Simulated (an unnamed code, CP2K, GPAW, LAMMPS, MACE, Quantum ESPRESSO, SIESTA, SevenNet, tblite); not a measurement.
# Forces in amorphous 57SiO2-30PbO-13Na2O (mol %) (62 atoms), program by program

One geometry of amorphous 57SiO2-30PbO-13Na2O (mol %) (62 atoms) is solved by several programs and methods. How far do their forces lie from a plane-wave PBE run?

Results are calculated, not measured.

**1. The cell**

The cell holds 62 atoms (13 Si, 7 Pb, 6 Na and 36 O), with edges of 9.39, 9.39 and 9.39 Å. Recipe: 62 atoms (13 Si, 7 Sr, 6 Na, 36 O) placed at random at 3.47 g/cm³, melted at 5000 K for 10 ps at fixed volume with the Morse and Coulomb pair potential with partial charges (Pedone, Malavasi, Menziani, Cormack and Segre, J. Phys. Chem. B 110, 11780 (2006)). Quenched from 5000 K to 300 K at 10 K/ps and fixed volume, held 5 ps, then minimised at fixed cell. Then Sr was replaced by Pb and the cell scaled by 1.008 (the potential has no terms for the new elements, so the cell is a start for a DFT relaxation). The density is 5.07 g/cm³.

**2. The reference input**

Quantum ESPRESSO 7.5: Kohn-Sham DFT, PBE, SSSP efficiency 1.3.0 pseudopotentials, plane waves. Its input, pw.in:

```
&control
  calculation = 'scf'
  pseudo_dir = './pseudo'
  outdir = './tmp'
  disk_io = 'none'
  tprnfor = .true.
  tstress = .true.
/
&system
  ibrav = 0
  nat = 62
  ntyp = 4
  ecutwfc = 60
  ecutrho = 480
  nosym = .true.
  occupations = 'smearing'
  smearing = 'fd'
  degauss = 0.003675
/
&electrons
  conv_thr = 3.1e-07
  electron_maxstep = 100
  mixing_beta = 0.4
  mixing_mode = 'plain'
  diagonalization = 'david'
/
ATOMIC_SPECIES
Si 28.085 Si.upf
Pb 207.200 Pb.upf
Na 22.990 Na.upf
O 15.999 O.upf
CELL_PARAMETERS angstrom
9.39214 0.00000 0.00000
0.00000 9.39214 0.00000
0.00000 0.00000 9.39214
ATOMIC_POSITIONS crystal
Si 0.09020 0.46597 0.69986
Si 0.05021 0.00803 0.14649
Si 0.49415 0.86440 0.66892
Si 0.85064 0.49310 0.47869
[... 56 atom lines left out ...]
O 0.59316 0.49774 0.78398
O 0.49402 0.05068 0.26849
K_POINTS gamma
```

```console
$ OMP_NUM_THREADS=1 mpirun -np 4 pw.x -in pw.in > output.txt
```

It took 2.1 min on 4 MPI ranks of Arm Neoverse V2, shared host; peak memory 2.4 GiB.

It converged with an r.m.s. force component of 0.92 eV/Å and a pressure of 7.1 GPa.

Its highest filled and lowest empty levels lie 2.60 eV apart on its k-points.

**3. The other programs**

- CP2K 2026.2: Gaussian basis with GTH pseudopotentials and a plane-wave density; labels give functional, basis (MOLOPT sets; SR short-range, UZH the newer set with its own potentials), grid cutoff/relative cutoff and solver (OT: orbital transformation; TRS4, TC2, SIGN: linear-scaling purification with its sparsity filter), or its built-in tight binding.
- GPAW 26.7.0: PAW with atomic orbitals (LCAO), plane waves or a real-space grid of spacing h.
- MACE: machine-learned potential, published weights.
- Quantum ESPRESSO 7.5: plane waves; labels (QE) give functional, pseudopotential set and cutoffs of waves/density.
- SIESTA 5.4.2: numerical atomic orbitals, whose automatically made sets are far from complete, with PseudoDojo norm-conserving potentials that we converted to its format (checked against plane waves on the same files for H, C, O, Si, Ge and Ca alone); labels give functional, basis size, energy shift and mesh cutoff.
- SevenNet: machine-learned potential, published weights.
- tblite 0.8.0: extended tight binding, driven from Python.

All use the same cell and atoms, and the electronic-structure runs the same k-mesh.

**4. All runs compared**

Differences are against the reference: forces as r.m.s. over components, share as that over the reference's r.m.s. force, slope as the fitted ratio of a run's forces to the reference's.

```csv
run,"Δ force, r.m.s. (meV/Å)",share (%),slope,Δ pressure (GPa),Δ gap (eV),cores,CPU time,memory (GiB)
reference,-,-,-,-,-,4,8.3 min,2.4
"CP2K GFN1-xTB, OT DIIS",948,103,1.484,-45.9,-,-,-,-
"CP2K PBE, DZVP-MOLOPT-SR, 800/50 Ry, OT DIIS",162,17.6,0.945,-0.339,-0.117,-,-,-
"CP2K PBE, DZVP-MOLOPT-SR, 800/50 Ry, TRS4 filter 1e-03, SCF 1e-04 (coarse)",437,47.6,0.959,-1.00,-,-,-,-
"CP2K PBE, DZVP-MOLOPT-SR, 800/50 Ry, TRS4 filter 1e-04, SCF 1e-05 (coarse)",187,20.4,1.000,-0.762,-,-,-,-
"CP2K PBE, DZVP-MOLOPT-SR, 800/50 Ry, TRS4 filter 1e-06, SCF 1e-06",211,23.0,0.938,-0.259,-,-,-,-
"CP2K PBE, DZVP-MOLOPT-SR, 800/50 Ry, diagonalisation",162,17.6,0.945,-0.339,-0.117,-,-,-
"CP2K PBE, SZV-MOLOPT-SR, 800/50 Ry, OT DIIS (coarse)",1479,161,2.280,17.5,-0.527,-,-,-
"GPAW PBE, LCAO dzp, h 0.18 Å",355,38.7,1.321,-,-0.0711,-,-,-
"GPAW PBE, LCAO dzp, h 0.18 Å, other mixer settings",355,38.7,1.321,-,-0.0708,-,-,-
"GPAW PBE, LCAO sz(dzp), h 0.18 Å (coarse)",1469,160,2.238,-,-0.270,-,-,-
"GPAW revPBE, LCAO dzp, h 0.18 Å",390,42.6,1.354,-,-0.0161,-,-,-
MACE MP-0b2 small potential,91.3,9.96,0.975,-0.0021,-,-,-,-
"QE PBE, sssp-1.3.0-efficiency, 25/200 Ry (coarse)",86.4,9.42,1.021,-84.5,-0.0559,2,1.9 min,0.66
"SIESTA LDA, DZP, shift 0.01 Ry, mesh 500 Ry",85.4,9.31,1.003,-7.73,-0.189,-,-,-
"SIESTA PBE, DZP, shift 0.002 Ry, mesh 500 Ry",172,18.7,1.155,1.49,-0.0981,-,-,-
"SIESTA PBE, DZP, shift 0.01 Ry, mesh 500 Ry",202,22.1,1.182,0.903,-0.103,-,-,-
"SIESTA PBE, SZ, shift 0.01 Ry, mesh 500 Ry (coarse)",1578,172,2.358,13.1,-0.408,-,-,-
"SIESTA PBE, SZ, shift 0.02 Ry, mesh 500 Ry (coarse)",1394,152,2.208,4.98,-0.460,-,-,-
"SIESTA PBE, SZP, shift 0.01 Ry, mesh 500 Ry (coarse)",486,53.0,1.444,3.99,-0.149,-,-,-
SevenNet 0 potential,73.8,8.05,0.964,-0.315,-,-,-,-
SevenNet l3i5 potential,53.5,5.83,0.981,-0.508,-,-,-,-
tblite GFN1-xTB,451,49.2,0.772,-0.888,-,-,-,-
tblite IPEA1-xTB,512,55.8,0.758,-10.7,-,-,-,-
```

Rows marked coarse were listed beforehand as settings not expected to be converged; some can still land near the reference.

Runs without a result: SIESTA PBE, SZ, shift 0.02 Ry, mesh 500 Ry, order-N, radius 3.5 Å, eta -2.41 eV (stopped at the start); SIESTA PBE, SZ, shift 0.02 Ry, mesh 500 Ry, order-N, radius 4.5 Å, eta -2.41 eV (stopped at the start).

CPU time is summed over cores on shared hosts, so it is rough.

**5. Findings**

Forces lie from 5.8 % (SevenNet l3i5 potential) to 172 % (SIESTA PBE, SZ, shift 0.01 Ry, mesh 500 Ry, coarse) of the reference's r.m.s. force of 0.92 eV/Å away from it. The PBE runs in local orbitals, coarse settings apart, differ by 18 % (CP2K PBE, DZVP-MOLOPT-SR, 800/50 Ry, OT DIIS) to 39 % (GPAW PBE, LCAO dzp, h 0.18 Å); basis, grid and potentials can all enter. Tight binding differs by 49 % (tblite GFN1-xTB) to 103 % (CP2K GFN1-xTB, OT DIIS); it is another model, with fitted parameters of its own, and the xTB methods hold dispersion. Machine-learned potentials differ by 5.8 % (SevenNet l3i5 potential) to 10.0 % (MACE MP-0b2 small potential); they were trained on other programs' data.

Rows with another functional or a dispersion term differ by 9.3 % (SIESTA LDA, DZP, shift 0.01 Ry, mesh 500 Ry) to 43 % (GPAW revPBE, LCAO dzp, h 0.18 Å), which mixes the change of model with differences of basis and potentials. IPEA1-xTB was fitted to ionisation energies and electron affinities, not to forces or charges. Runs with settings chosen to be coarse differ by 9.4 % (QE PBE, sssp-1.3.0-efficiency, 25/200 Ry) to 172 % (SIESTA PBE, SZ, shift 0.01 Ry, mesh 500 Ry), their programs' other errors included. SIESTA PBE, SZP, shift 0.01 Ry, mesh 500 Ry stiffens the forces by a factor of 1.44 while following their directions (correlation 0.981); the slopes of the 6 SIESTA runs lie between 1.00 and 2.36; the difference isn't even, but is largest on one element. Pressures at PBE, coarse settings apart, lie -0.34 to +1.49 GPa from the reference's. Gaps at PBE, coarse settings apart, lie -0.12 to -0.07 eV from the reference's. A pressure off by over 25 GPa (CP2K GFN1-xTB, OT DIIS and QE PBE, sssp-1.3.0-efficiency, 25/200 Ry) is no usable stress for this cell.

**Limits.** Periodic xTB results under one method name differ between programs and library versions. The potentials hold different valence shells: 420 electrons in the reference, 350 in CP2K with SZV-MOLOPT-SR and 408 in GPAW; this bears on differences. The reference's pressure holds the uncorrected Pulay stress of its 60 Ry basis, so small pressure differences may be the reference's own error. Machine-learned potentials mimic data converged in k, so the reference's own k-point error enters their differences. The quench rate of 10 K/ps is many orders above laboratory rates, so the cell is likely richer in defects and strain than a real sample. The network of bonds at the start is that of the classical potential that made the cell, and needn't be the one that DFT or experiment would give. The electronic-structure runs sample only Γ, in a cell whose shortest periodic width is 9 Å. Spin–orbit coupling is left out, which matters for the levels of the heavy elements. The reference's pressure of 7.1 GPa reflects the volume that the recipe set, positions that aren't this level's minimum and the basis. Where levels are smeared, the DFT runs use Fermi–Dirac occupations at 580 K (0.05 eV), and energies are free energies. The reference's cutoffs and mesh weren't converged further here.

[Logs are printed without paths, hosts, clocks, repeated set-up lines and the standing remarks that a program may print on its own settings, such as how far it seeks lower states.]

[Hosts, paths, dates, database ids (printed as entryN), source tags and the programs' standing remarks are cut or masked in the printed files.]

[Cells were taken only where this reference lay near another plane-wave run.]
